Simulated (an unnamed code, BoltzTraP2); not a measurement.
# Strain and the band edges of ScHO2

Aim: how do the band edges of ScHO2 move and split under small strains? The cell was relaxed beforehand at this level; its volume lies 4.7 % under that of the starting entry.

Method: DFT PBEsol+D3(BJ), scalar-relativistic, plane waves, PAW, in the unnamed code.

## (1) Starting point

Symmetry: R-3m, No. 166, trigonal system. Conventional cell: a = 3.178 Å, b = 3.178 Å, c = 13.405 Å, α = 90.00°, β = 90.00°, γ = 120.00°. Nearest to Sc lie 6 O at 2.10 Å. Nearest to H lie 2 O at 1.21 Å. O has 1 H at 1.21 Å and 3 Sc at 2.10 Å nearest. Farther neighbours and most contacts between anions are not listed.

Coordinates:

```cif
data_structure
_symmetry_space_group_name_H-M 'P 1'
_symmetry_Int_Tables_number 1
_cell_length_a 4.8302
_cell_length_b 4.8302
_cell_length_c 4.8302
_cell_angle_alpha 38.407
_cell_angle_beta 38.407
_cell_angle_gamma 38.407
_cell_volume 39.07
loop_
_atom_site_label
_atom_site_type_symbol
_atom_site_fract_x
_atom_site_fract_y
_atom_site_fract_z
_atom_site_occupancy
Sc1 Sc 0.00000 0.00000 0.00000 1
H2 H 0.50000 0.50000 0.50000 1
O3 O 0.58991 0.58991 0.58991 1
O4 O 0.41009 0.41009 0.41009 1
```

## (2) Tight relaxation

The runs that follow take small differences, which need a base closer to rest than an ordinary relaxation gives.

Input file input.yaml:

```yaml
crystal:
  lattice:
    - [1.5887565449, 0.9172690189, 4.4682511038]
    - [-1.5887565449, 0.9172690189, 4.4682511038]
    - [0.0, -1.8345380378, 4.4682511038]
  atoms:
    - { symbol: Sc, position: [1.0, 0.0, 0.0] }
    - { symbol: H, position: [0.5, 0.5, 0.5] }
    - { symbol: O, position: [0.5899080795, 0.5899080795, 0.5899080795] }
    - { symbol: O, position: [0.4100919205, 0.4100919205, 0.4100919205] }
kpoints:
  mp_grid: { grid: [9, 9, 9] }
hamiltonian:
  xc: pbesol
  dispersion: d3bj
scf:
  occupations: { method: fixed }
output:
  forces: true
  stress: true
  eigenvalues: true
relax:
  adjacent_minimum: "off"
  f_tol: 0.001
  max_steps: 60
  cell: { stress_tol: 0.01 }
```

On the command line:

```
$ dft run input.yaml --threads 2 --pin off --max-ram 5120MiB --backend cpu --events-out ev --progress --plain --runs-dir out
```

Numbers of over 12 decimals in the logs are rounded to 6 here.

Output:

```text
[...]
cell:  # Å, volume = 39.0700 Å³
    - [1.588757, 0.917269, 4.4682511038]
    - [-1.588757, 0.917269, 4.4682511038]
    - [0.0, -1.834538, 4.4682511038]
  atoms:
    - { symbol: Sc, position: [1.0, 0.0, -5.551115123125783e-17] }
    - { symbol: H, position: [0.500000, 0.500000, 0.500000] }
    - { symbol: O, position: [0.5899080795, 0.5899080795, 0.5899080795] }
    - { symbol: O, position: [0.410092, 0.410092, 0.410092] }
[key lines of the parts left out:]
SCF converged after 6 iterations
Free energy (F): -3254.763345 eV
Fermi energy:    6.357208 eV
P = ⅓ Tr σ = 0.0017 GPa (0.017 kbar)
```

Elapsed: 4 s, on 2 threads of Arm Neoverse V1, shared host; peak memory 0.35 GiB; 7.6 s of CPU time.

Little changed from the start: no atom moved by 0.005 Å and no cell edge by 0.1 %.

This step gave:

```yaml
free_energy: -3254.7633 eV
pressure: 0.001674 GPa
energy_per_atom: -813.6908 eV
volume_per_atom: 9.767 Å³
vbm_k: 0, 0.1111, -0.1111
cbm_k: 0, 0.4444, 0.4444
gap_on_the_ground_state_mesh: 4.090 eV
direct_gap_on_the_ground_state_mesh: 4.534 eV
```

## (3) Effective masses

The curvature is taken from levels at small steps around each extremum, in 13 directions and at two step lengths.

input.yaml, the sections that differ from step 2:

```yaml
scf:
  occupations: { method: gaussian, width: 0.01 }
  n_extra_bands: 10
output:
  eigenvalues: true
  eigenstates:
    kpoints:
      - [1.372e-06, 0.50000267, 0.50000267]
      - [0.002024239, 0.497979803, 0.50000267]
      - [0.001169275, 0.501170574, 0.497666864]
      - [0.005690526, 0.505691824, 0.505691824]
      - [0.002257587, 0.499398119, 0.498351006]
      - [0.000605923, 0.497746455, 0.501654335]
      - [0.005454594, 0.502595126, 0.50402551]
      - [-0.002591084, 0.494549448, 0.495979831]
      [... 151 more points cut here ...]
checkpoint:
  read: start.run
  write: ck
  compress: false
  write_wavefunctions: false
  write_every: 100000
# crystal, kpoints, hamiltonian: as in step 2
# relax: removed
```

Output:

```text
Warning: checkpoint.read: basis.xc_grid differs: saved 2, current 1 (points along each axis for each point of the dense box; where the key is left out runs that use forces, runs that use the stress, dielectric runs by a finite field, finite-displacement phonons, runs of phonons.displacement_patterns under a GGA or a meta-GGA, phonons by method: dfpt, dielectric runs by the response, runs on support functions, runs on [...]
[...]
--- Band table (eV; the first three rows and the last of 85) ---
  k-point 0: bands = [... 8 lower, 3.9531, 5.7638, 5.7638, 6.1785, 11.1450, 11.3209, 11.3209, 12.6693, ... 6 higher]
  k-point 1: bands = [... 8 lower, 4.0251, 5.2930, 5.6560, 6.2431, 11.1744, 11.3897, 11.5087, 13.0692, ... 6 higher]
  k-point 2: bands = [... 8 lower, 4.1663, 4.4013, 5.4683, 6.2460, 11.0297, 11.6505, 11.9338, 13.9374, ... 6 higher]
  k-point 84: bands = [... 8 lower, 3.7476, 3.9224, 5.9018, 6.1043, 11.2606, 11.5297, 12.2331, 13.1765, ... 6 higher]
[key lines of the parts left out:]
SCF converged after 2 iterations
Free energy (F): -3254.763354 eV
Fermi energy:    8.402153 eV
```

Wall time 3.7 s (2 threads); peak memory 0.34 GiB.

This step gave:

```yaml
free_energy: -3254.7634 eV
gap: 4.059 eV
least_direct_gap_at_the_extrema: 4.805 eV
```

Principal masses from central differences at 0.008 and 0.03 1/Å; none where several bands meet, where no mass tensor could be fitted or where the gap at the point is too small for a parabola. Band extrema:

```
      band       point   k1      k2       k3  valleys in the zone  degeneracy  E - E_VBM (eV)  direct gap there (eV)  m1 (m_e)  m2 (m_e)  m3 (m_e)  DOS mass of one valley (m_e)  conductivity mass (m_e)  non-parabolicity (1/eV)
conduction           F    0    -0.5     -0.5                    3           1           4.059                  4.813     0.788      1.54      3.28                          1.59                     1.35                        -
   valence  Γ-S_0 0.36    0  0.1259  -0.1259                    6           1               0                  4.805     0.468      1.94      9.83                          2.07                     1.09                        -
   valence           T  0.5     0.5      0.5                    1           2         -0.1316                   5.12         -         -         -                             -                        -                        -
```

The refined gap is 4.059 eV, 31 meV under the value on the ground-state mesh, which misses an extremum.

## (4) Strained cell: uniform, +0.5 %

Uniform scaling of the cell gives the volume potentials and the stiffness against it.

The cell differs from the one that the last finished run ended in (a 4.830 → 4.854 Å, b 4.830 → 4.854 Å, c 4.830 → 4.854 Å).

Input file input.yaml:

```yaml
crystal:
  lattice:
    - [1.5967003276, 0.921855364, 4.4905923593]
    - [-1.5967003276, 0.921855364, 4.4905923593]
    - [0.0, -1.843710728, 4.4905923593]
  atoms:
    - { symbol: Sc, position: [1.0, 0.0, 0.0] }
    - { symbol: H, position: [0.5, 0.5, 0.5] }
    - { symbol: O, position: [0.5899080795, 0.5899080795, 0.5899080795] }
    - { symbol: O, position: [0.4100919205, 0.4100919205, 0.4100919205] }
kpoints:
  mp_grid: { grid: [6, 6, 6] }
hamiltonian:
  xc: pbesol
  dispersion: d3bj
scf:
  occupations: { method: gaussian, width: 0.01 }
  n_extra_bands: 7
output:
  forces: true
  stress: true
  eigenvalues: true
  eigenstates:
    kpoints:
      - [-1.372e-06, 0.5, 0.5]
      - [0.5, -1.372e-06, 0.5]
      - [0.5, 0.5, -1.372e-06]
      - [0.0, -0.125911433, 0.125911433]
      - [-0.125911433, 0.0, 0.125911433]
      - [-0.125911433, 0.125911433, 0.0]
  write_potential: true
  volumetric_format: npy
relax:
  adjacent_minimum: "off"
  f_tol: 0.002
  max_steps: 30
```

Output:

```text
[...]
--- Relaxed structure (3 steps of the walk, 3 accepted, 0 SCFs on fresh bases) ---
  F+E_penalty+E_count = -3254.75842892 eV   max|allowed force component| = 2.920e-5 eV/Å
  atoms:
    - { symbol: Sc, position: [1.0, -5.551115123125783e-17, 0.0] }
    - { symbol: H, position: [0.5, 0.5, 0.5] }
    - { symbol: O, position: [0.589980, 0.589980, 0.589980] }
    - { symbol: O, position: [0.410020, 0.410020, 0.410020] }
[key lines of the parts left out:]
SCF converged after 4 iterations
Free energy (F): -3254.758429 eV
Fermi energy:    8.173589 eV
P = ⅓ Tr σ = -2.4991 GPa (-24.991 kbar)
```

Wall time 3 s (2 threads); peak memory 0.32 GiB.

Hardly anything moved in the relaxation; the energy changed by under 0.2 meV an atom.

From the run's Fermi level; bands 1 to 12 are filled. Levels at the listed points:

| k1 | k2 | k3 | band 10 (eV) | band 11 (eV) | band 12 (eV) | band 13 (eV) | band 14 (eV) | band 15 (eV) |
| --- | --- | --- | --- | --- | --- | --- | --- | --- |
| 0 | 0.5 | 0.5 | -3.741 | -3.299 | -2.736 | 2.043 | 3.831 | 4.148 |
| 0.5 | 0 | 0.5 | -3.741 | -3.299 | -2.736 | 2.043 | 3.831 | 4.148 |
| 0.5 | 0.5 | 0 | -3.741 | -3.299 | -2.736 | 2.043 | 3.831 | 4.148 |
| 0 | -0.1259 | 0.1259 | -3.717 | -3.087 | -1.989 | 2.773 | 2.973 | 3.612 |
| -0.1259 | 0 | 0.1259 | -3.717 | -3.087 | -1.989 | 2.773 | 2.973 | 3.612 |
| -0.1259 | 0.1259 | 0 | -3.717 | -3.087 | -1.989 | 2.773 | 2.973 | 3.612 |

The pressure is -2.50 GPa.

## (5) Strained cell: uniform, -0.5 %

The same strain reversed: the difference of the two runs gives the linear term.

The cell differs from the one that the last finished run ended in (a 4.854 → 4.806 Å, b 4.854 → 4.806 Å, c 4.854 → 4.806 Å).

Changes to input.yaml since step 4:

```diff
@@ -2,5 +2,5 @@
   lattice:
-    - [1.5967003276, 0.921855364, 4.4905923593]
-    - [-1.5967003276, 0.921855364, 4.4905923593]
-    - [0.0, -1.843710728, 4.4905923593]
+    - [1.5808127622, 0.9126826738, 4.4459098483]
+    - [-1.5808127622, 0.9126826738, 4.4459098483]
+    - [0.0, -1.8253653476, 4.4459098483]
   atoms:
```

Output:

```text
[...]
Crystal: 4 atoms, lattice volume = 38.487 Å³
Basis set: ecut = 420 eV, 723 PW (Γ), FFT grids on a1−a2, a2, −a2+a3, exchange–correlation on 48×72×48 points (8 copies of the dense FFT grid, shifted against one another)
Bands: 19, of which v1, the nominal top of the filled ones, is band 12 counted from 1 (11 counted from 0)
Symmetry: 12 space group operations
[...]
--- Relaxed structure (3 steps of the walk, 3 accepted, 0 SCFs on fresh bases) ---
  F+E_penalty+E_count = -3254.75829851 eV   max|allowed force component| = 3.898e-5 eV/Å
  atoms:
    - { symbol: Sc, position: [1.0, 5.551115123125783e-17, 0.0] }
    - { symbol: H, position: [0.5, 0.5, 0.5] }
    - { symbol: O, position: [0.589834, 0.589834, 0.589834] }
    - { symbol: O, position: [0.410166, 0.410166, 0.410166] }
[key lines of the parts left out:]
SCF converged after 4 iterations
Free energy (F): -3254.758299 eV
Fermi energy:    8.561916 eV
P = ⅓ Tr σ = 2.6756 GPa (26.756 kbar)
```

Wall time 3 s (2 threads); peak memory 0.32 GiB; 5.5 s of CPU time.

No atom moved by 0.005 Å in the relaxation.

From the run's Fermi level; bands 1 to 12 are filled. Levels at the listed points:

```csv
k1,k2,k3,band 10 (eV),band 11 (eV),band 12 (eV),band 13 (eV),band 14 (eV),band 15 (eV)
0,0.5,0.5,-3.843,-3.36,-2.776,2.069,3.959,4.286
0.5,0,0.5,-3.843,-3.36,-2.776,2.069,3.959,4.286
0.5,0.5,0,-3.843,-3.36,-2.776,2.069,3.959,4.286
0,-0.1259,0.1259,-3.799,-3.164,-2.014,2.832,3.047,3.723
-0.1259,0,0.1259,-3.799,-3.164,-2.014,2.832,3.047,3.723
-0.1259,0.1259,0,-3.799,-3.164,-2.014,2.832,3.047,3.723
```

The pressure is 2.68 GPa.

## (6) Strained cell: along x, +0.5 %

A stretch along x gives the potentials and stresses for that axis.

Changes to input.yaml since step 5:

```diff
@@ -2,5 +2,5 @@
   lattice:
-    - [1.5808127622, 0.9126826738, 4.4459098483]
-    - [-1.5808127622, 0.9126826738, 4.4459098483]
-    - [0.0, -1.8253653476, 4.4459098483]
+    - [1.5967003276, 0.9172690189, 4.4682511038]
+    - [-1.5967003276, 0.9172690189, 4.4682511038]
+    - [0.0, -1.8345380378, 4.4682511038]
   atoms:
```

Output:

```text
[...]
Crystal: 4 atoms, lattice volume = 39.265 Å³
Basis set: ecut = 420 eV, 757 PW (Γ), FFT grids on a1−a2, a2, −a2+a3, exchange–correlation on 48×72×48 points (8 copies of the dense FFT grid, shifted against one another)
Bands: 19, of which v1, the nominal top of the filled ones, is band 12 counted from 1 (11 counted from 0)
Symmetry: 4 space group operations
[...]
--- Relaxed structure (4 steps of the walk, 4 accepted, 0 SCFs on fresh bases) ---
  F+E_penalty+E_count = -3254.76227035 eV   max|allowed force component| = 1.321e-3 eV/Å
  atoms:
    - { symbol: Sc, position: [1.0, 1.1102230246251565e-16, -5.551115123125783e-17] }
    - { symbol: H, position: [0.500000, 0.500000, 0.500000] }
    - { symbol: O, position: [0.589753, 0.589753, 0.590523] }
    - { symbol: O, position: [0.410247, 0.410247, 0.409477] }
[key lines of the parts left out:]
SCF converged after 2 iterations
Free energy (F): -3254.762270 eV
Fermi energy:    8.311970 eV
P = ⅓ Tr σ = -0.7769 GPa (-7.769 kbar)
```

Run time: 6.2 s. Hardware: 2 threads; peak memory 0.35 GiB; 12 s of CPU time.

Hardly anything moved in the relaxation; the energy changed by under 0.2 meV an atom.

From the run's Fermi level; bands 1 to 12 are filled. Levels at the listed points:

```csv
k1,k2,k3,band 10 (eV),band 11 (eV),band 12 (eV),band 13 (eV),band 14 (eV),band 15 (eV)
0,0.5,0.5,-3.775,-3.326,-2.756,2.051,3.852,4.178
0.5,0,0.5,-3.775,-3.326,-2.756,2.051,3.852,4.178
0.5,0.5,0,-3.795,-3.349,-2.741,2.057,3.857,4.186
0,-0.1259,0.1259,-3.759,-3.126,-1.998,2.784,2.992,3.638
-0.1259,0,0.1259,-3.759,-3.126,-1.998,2.784,2.992,3.638
-0.1259,0.1259,0,-3.75,-3.115,-1.999,2.786,2.993,3.636
```

## (7) Strained cell: along x, -0.5 %

The opposite sign, so that central differences cancel the even orders.

Changes to input.yaml since step 6:

```diff
@@ -2,4 +2,4 @@
   lattice:
-    - [1.5967003276, 0.9172690189, 4.4682511038]
-    - [-1.5967003276, 0.9172690189, 4.4682511038]
+    - [1.5808127622, 0.9172690189, 4.4682511038]
+    - [-1.5808127622, 0.9172690189, 4.4682511038]
     - [0.0, -1.8345380378, 4.4682511038]
```

Output:

```text
[...]
Crystal: 4 atoms, lattice volume = 38.875 Å³
Basis set: ecut = 420 eV, 741 PW (Γ), FFT grids on a1−a2, a2, −a2+a3, exchange–correlation on 48×72×48 points (8 copies of the dense FFT grid, shifted against one another)
Bands: 19, of which v1, the nominal top of the filled ones, is band 12 counted from 1 (11 counted from 0)
Symmetry: 4 space group operations
[...]
--- Relaxed structure (4 steps of the walk, 4 accepted, 0 SCFs on fresh bases) ---
  F+E_penalty+E_count = -3254.76217272 eV   max|allowed force component| = 1.471e-3 eV/Å
  atoms:
    - { symbol: Sc, position: [1.0, 1.1102230246251565e-16, -5.551115123125783e-17] }
    - { symbol: H, position: [0.500000, 0.500000, 0.500000] }
    - { symbol: O, position: [0.590079, 0.590079, 0.589253] }
    - { symbol: O, position: [0.409921, 0.409921, 0.410747] }
[key lines of the parts left out:]
SCF converged after 2 iterations
Free energy (F): -3254.762173 eV
Fermi energy:    8.417334 eV
P = ⅓ Tr σ = 0.8003 GPa (8.003 kbar)
```

Elapsed: 6 s, on 2 threads; peak memory 0.35 GiB.

No atom moved by 0.005 Å in the relaxation.

From the run's Fermi level; bands 1 to 12 are filled. Levels at the listed points:

| k1 | k2 | k3 | band 10 (eV) | band 11 (eV) | band 12 (eV) | band 13 (eV) | band 14 (eV) | band 15 (eV) |
| --- | --- | --- | --- | --- | --- | --- | --- | --- |
| 0 | 0.5 | 0.5 | -3.806 | -3.329 | -2.754 | 2.064 | 3.938 | 4.262 |
| 0.5 | 0 | 0.5 | -3.806 | -3.329 | -2.754 | 2.064 | 3.938 | 4.262 |
| 0.5 | 0.5 | 0 | -3.784 | -3.306 | -2.769 | 2.058 | 3.935 | 4.252 |
| 0 | -0.1259 | 0.1259 | -3.753 | -3.12 | -2.003 | 2.824 | 3.031 | 3.7 |
| -0.1259 | 0 | 0.1259 | -3.753 | -3.12 | -2.003 | 2.824 | 3.031 | 3.7 |
| -0.1259 | 0.1259 | 0 | -3.762 | -3.132 | -2.001 | 2.823 | 3.03 | 3.701 |

## (8) Strained cell: along z, +0.5 %

A stretch along z gives the potentials and stresses for that axis.

Changes to input.yaml since step 7:

```diff
@@ -2,5 +2,5 @@
   lattice:
-    - [1.5808127622, 0.9172690189, 4.4682511038]
-    - [-1.5808127622, 0.9172690189, 4.4682511038]
-    - [0.0, -1.8345380378, 4.4682511038]
+    - [1.5887565449, 0.9172690189, 4.4905923593]
+    - [-1.5887565449, 0.9172690189, 4.4905923593]
+    - [0.0, -1.8345380378, 4.4905923593]
   atoms:
```

Output:

```text
[...]
Crystal: 4 atoms, lattice volume = 39.265 Å³
Basis set: ecut = 420 eV, 753 PW (Γ), FFT grids on a1−a2, a2, −a2+a3, exchange–correlation on 48×72×48 points (8 copies of the dense FFT grid, shifted against one another)
Bands: 19, of which v1, the nominal top of the filled ones, is band 12 counted from 1 (11 counted from 0)
Symmetry: 12 space group operations
[...]
--- Relaxed structure (4 steps of the walk, 4 accepted, 0 SCFs on fresh bases) ---
  F+E_penalty+E_count = -3254.76200138 eV   max|allowed force component| = 3.194e-5 eV/Å
  atoms:
    - { symbol: Sc, position: [1.0, 5.551115123125783e-17, 0.0] }
    - { symbol: H, position: [0.500000, 0.500000, 0.500000] }
    - { symbol: O, position: [0.589782, 0.589782, 0.589782] }
    - { symbol: O, position: [0.410218, 0.410218, 0.410218] }
[key lines of the parts left out:]
SCF converged after 2 iterations
Free energy (F): -3254.762001 eV
Fermi energy:    8.278999 eV
P = ⅓ Tr σ = -0.9912 GPa (-9.912 kbar)
```

The job ended after 3.5 s (2 threads; peak memory 0.32 GiB).

[end of part 1 of 2]

[Launcher and loader lines and one remark on files are left out of these logs.]

[Logs are printed without paths, hosts, clocks, repeated set-up lines and the standing remarks that a program may print on its own settings, such as how far it seeks lower states.]

[Hosts, paths, dates, database ids (printed as entryN), source tags and the programs' standing remarks are cut or masked in the printed files.]
